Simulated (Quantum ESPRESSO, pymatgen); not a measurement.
# CdO (Monteponite): is the PBE cell converged?, part 2 of 2

A determination of CdO (Monteponite) (doi:10.1007/s002690050229, 1999; from the Crystallography Open Database) has the symmetry Fm-3m by its coordinates and, in the standard setting, a = 4.6963 Å, at room temperature. Of 1 other database entry left by a screen for date, conditions and known doubts (one for each paper, copies merged, outliers from papers on other subjects dropped), 1 agrees within 0.3 % on the edges; its volume differs by -0.1 %. The calculations give a static lattice, without the thermal and zero-point expansion that the measured cell holds, so a cell somewhat smaller than measured can be the better one. The base settings aren't converged: a higher cutoff moves the PBE volume by -0.4 %. Before PBE is judged against this, how far do numerical settings move its result?

Plane-wave DFT relaxations.

So far. Step 4 (PBE, k-mesh 8×8×8): PBE, k-mesh 8×8×8: volume error +4.9 %, against +4.9 % for PBE; the edges move by 0.00 % at most. Step 5 (PBE, cutoff 408 eV): PBE, cutoff 408 eV: volume error +0.9 %, against +4.9 % for PBE; the edges move by 1.26 % at most.

## (6) PBE, k-mesh 13×13×13

Level of this step: DFT, PBE, plane waves, GBRV 1.5 ultrasoft potentials, scalar-relativistic, no spin, cell and ions relaxed at zero pressure, no thermal or zero-point expansion (Quantum ESPRESSO).

This run takes the base input with another k-mesh, to see whether the cell has converged in Brillouin-zone sampling.

pw.in

```
&control
  calculation = 'vc-relax'
  pseudo_dir = './'
  outdir = './tmp'
  disk_io = 'none'
  tstress = .true.
  tprnfor = .true.
  forc_conv_thr = 3.89e-04
  etot_conv_thr = 1.0e-4
  nstep = 60
/
&system
  ibrav = 0
  nat = 2
  ntyp = 2
  ecutwfc = 40
  ecutrho = 240
  occupations = 'smearing'
  smearing = 'fd'
  degauss = 0.00367
/
&electrons
  conv_thr = 1.0e-08
  mixing_beta = 0.4
  electron_maxstep = 120
/
&ions
/
&cell
  press_conv_thr = 0.15
/
ATOMIC_SPECIES
  Cd 112.414 cd_pbe_v1.uspp.F.UPF
  O 15.999 o_pbe_v1.2.uspp.F.UPF
CELL_PARAMETERS angstrom
  0.00000000 2.34815000 2.34815000
  2.34815000 0.00000000 2.34815000
  2.34815000 2.34815000 0.00000000
ATOMIC_POSITIONS crystal
  Cd 0.00000000 0.00000000 0.00000000
  O 0.50000000 0.50000000 0.50000000
K_POINTS automatic
  13 13 13 0 0 0
```

The run is started by

```bash
> OMP_NUM_THREADS=1 mpirun -n 4 pw.x -nk 4 -in pw.in > pw.x.log
```

The program printed:

```text
[banner, memory and clock lines left out]
Program PWSCF v.7.5 starts

          URL

     Message from routine setup:
     using ibrav=0 with symmetry is DISCOURAGED, use correct ibrav instead

     G-vector sticks info

     bravais-lattice index     =            0
     lattice parameter (alat)  =       6.2754  a.u.
     unit-cell volume          =     174.7447 (a.u.)^3
     number of atoms/cell      =            2
[...]
Computing stress (Cartesian axis) and pressure

     negative rho (up, down):  2.332E-02 0.000E+00
          total   stress  (Ry/bohr**3)                   (kbar)     P=        3.31
[...]
0.00000000   0.00002253  -0.00000000            0.00        3.31       -0.00
  -0.00000000  -0.00000000   0.00002253           -0.00       -0.00        3.31

     Message from routine punch:
     Nothing written, as per user request (disk_io='none')

     [... timings left out ...]
[key lines of the parts left out:]
!    total energy              =    -147.02452817 Ry
the Fermi energy is     9.5997 ev
convergence has been achieved in  10 iterations
```

Elapsed: 11 s, on 4 MPI ranks of Arm Neoverse V2, shared host; peak memory 0.3 GiB; 44 s of CPU time.

Conventional cell: a = 4.7710 Å (+1.59 %); volume 13.575 Å³ an atom.

The last calculation, on a fresh basis, leaves +0.33 GPa. That residue limits the comparison, and a cutoff test may show a larger error.

PBE, k-mesh 13×13×13: volume error +4.9 %, against +4.9 % for PBE; the edges move by 0.00 % at most.

## (7) PBE (QE, PseudoDojo)

Quantum ESPRESSO runs PBE again with another set of potentials, PseudoDojo 0.4.1 norm-conserving, and a cutoff of 1143 eV that wasn't tested.

pw.in: that of step 6 with these lines changed.

```diff
@@ -15,4 +15,4 @@
   ntyp = 2
-  ecutwfc = 40
-  ecutrho = 240
+  ecutwfc = 84
+  ecutrho = 336
   occupations = 'smearing'
@@ -32,4 +32,4 @@
 ATOMIC_SPECIES
-  Cd 112.414 cd_pbe_v1.uspp.F.UPF
-  O 15.999 o_pbe_v1.2.uspp.F.UPF
+  Cd 112.414 Cd.upf
+  O 15.999 O.upf
 CELL_PARAMETERS angstrom
@@ -42,2 +42,2 @@
 K_POINTS automatic
-  13 13 13 0 0 0
+  10 10 10 0 0 0
```

The program printed:

```text
[banner, memory and clock lines left out]
Program PWSCF v.7.5 starts

          URL

     Message from routine setup:
     using ibrav=0 with symmetry is DISCOURAGED, use correct ibrav instead

     G-vector sticks info

     bravais-lattice index     =            0
     lattice parameter (alat)  =       6.2754  a.u.
     unit-cell volume          =     174.7447 (a.u.)^3
     number of atoms/cell      =            2
[...]
Total force =     0.000000     Total SCF correction =     0.000000

     Computing stress (Cartesian axis) and pressure

          total   stress  (Ry/bohr**3)                   (kbar)     P=        4.67
[...]
-0.00000000   0.00003177   0.00000000           -0.00        4.67        0.00
  -0.00000000  -0.00000000   0.00003177           -0.00       -0.00        4.67

     Message from routine punch:
     Nothing written, as per user request (disk_io='none')

     [... timings left out ...]
[key lines of the parts left out:]
!    total energy              =    -383.72472996 Ry
the Fermi energy is    12.7844 ev
convergence has been achieved in  11 iterations
```

The job ended after 23 s (4 MPI ranks; peak memory 0.29 GiB; 91 s of CPU time).

Conventional cell: a = 4.7139 Å (+0.38 %); volume 13.094 Å³ an atom.

The last calculation, on a fresh basis, leaves +0.47 GPa. That residue limits the comparison, and a cutoff test may show a larger error.

PBE (QE, PseudoDojo): volume error +1.1 %, against +4.9 % for PBE; the edges move by 1.20 % at most; the base run's own cutoff isn't converged, which accounts for part at most of it.

## (8) PBE, one more line

The next run changes the settings shown in the input.

pw.in: that of step 7 with these lines changed.

```diff
@@ -9,3 +9,3 @@
   etot_conv_thr = 1.0e-4
-  nstep = 60
+  nstep = 30
 /
@@ -15,4 +15,4 @@
   ntyp = 2
-  ecutwfc = 84
-  ecutrho = 336
+  ecutwfc = 40
+  ecutrho = 240
   occupations = 'smearing'
@@ -20,2 +20,3 @@
   degauss = 0.00367
+  encut = 520
 /
@@ -32,4 +33,4 @@
 ATOMIC_SPECIES
-  Cd 112.414 Cd.upf
-  O 15.999 O.upf
+  Cd 112.414 cd_pbe_v1.uspp.F.UPF
+  O 15.999 o_pbe_v1.2.uspp.F.UPF
 CELL_PARAMETERS angstrom
```

The program printed:

```text
[banner, memory and clock lines left out]
Program PWSCF v.7.5 starts

          URL

 %%%%%%%%%%%%%%%%%%%%%%%%%%%%%%%%%%%%%%%%%%%%%%%%%%%%%%%%%%%%%%%%%%%%%%%%%%%%%%
     Error in routine  read_namelists (1):
      bad line in namelist &system: "  encut = 520" (error could be in the previous line)
 %%%%%%%%%%%%%%%%%%%%%%%%%%%%%%%%%%%%%%%%%%%%%%%%%%%%%%%%%%%%%%%%%%%%%%%%%%%%%%

     stopping ...
MPI_ABORT was invoked on rank 0 in communicator MPI_COMM_WORLD
  Errorcode: 1

NOTE: invoking MPI_ABORT causes Open MPI to kill all MPI processes.
You may or may not see output from other processes, depending on
exactly when Open MPI kills them.

"abort". This may have caused other processes in the application to be
terminated by signals sent by prterun (as reported here).
```

The job ended after 0.72 s (4 MPI ranks; peak memory 0.07 GiB).

The run ended with an error.

The program's message: “Error in routine  read_namelists (1): bad line in namelist &system: "  encut = 520" (error could be in the previous line)”

The fault put into the input: keyword of another program.

The parser knows no such key and stops before any work. The cure is to delete the line or use this program's own name for the setting.

## (9) All runs together

| run | Δa (%) | ΔV (%) | wall time |
| --- | --- | --- | --- |
| PBE | +1.59 | +4.9 | 7.3 s |
| PBE, cutoff 735 eV | +1.45 | +4.4 | 13 s |
| PBE, k-mesh 8×8×8 | +1.59 | +4.9 | 5.8 s |
| PBE, cutoff 408 eV | +0.31 | +0.9 | 5.6 s |
| PBE, k-mesh 13×13×13 | +1.59 | +4.9 | 11 s |
| PBE (QE, PseudoDojo) | +0.38 | +1.1 | 23 s |

Quantum ESPRESSO times are on 4 MPI ranks of Arm Neoverse V2, shared host.

## (10) Results

* measured volume: 12.947 Å³ an atom
* PBE, base settings: 13.576 Å³ an atom (+4.9 %)
* range over the runs of the table: +0.9 to +4.9 %

In words: Among the runs of the table, settings and potentials move the PBE volume by 3.9 points at most (PBE, cutoff 408 eV) and single edges by 1.28 %, against a volume error of +4.9 % in the base run. A denser mesh and a higher cutoff move no edge by more than 0.15 %, so the base run isn't converged beyond that, and a plateau wasn't shown. With other potentials the volume differs by -3.7 points (PBE (QE, PseudoDojo)); against the run at the higher cutoff the differences are -3.3 points. For PBE (QE, PseudoDojo), the base run's own cutoff isn't converged, which accounts for part at most of it. Thermal and zero-point motion add to the measured volume, from a few tenths of a percent in stiff or open networks to a few percent in soft salts, soft metals and crystals of the lightest elements. A static lattice lacks it, so the fair target lies below the measured volume, by an amount that wasn't calculated. The series held 9 more runs that this account leaves out, of which 1 used unsound settings on purpose. Their results may lie outside the ranges given here.

[Logs are printed without paths, hosts, clocks, repeated set-up lines and the standing remarks that a program may print on its own settings, such as how far it seeks lower states.]

[Hosts, paths, dates, database ids (printed as entryN), source tags and the programs' standing remarks are cut or masked in the printed files.]

[Quantum ESPRESSO's closing line is left out.]
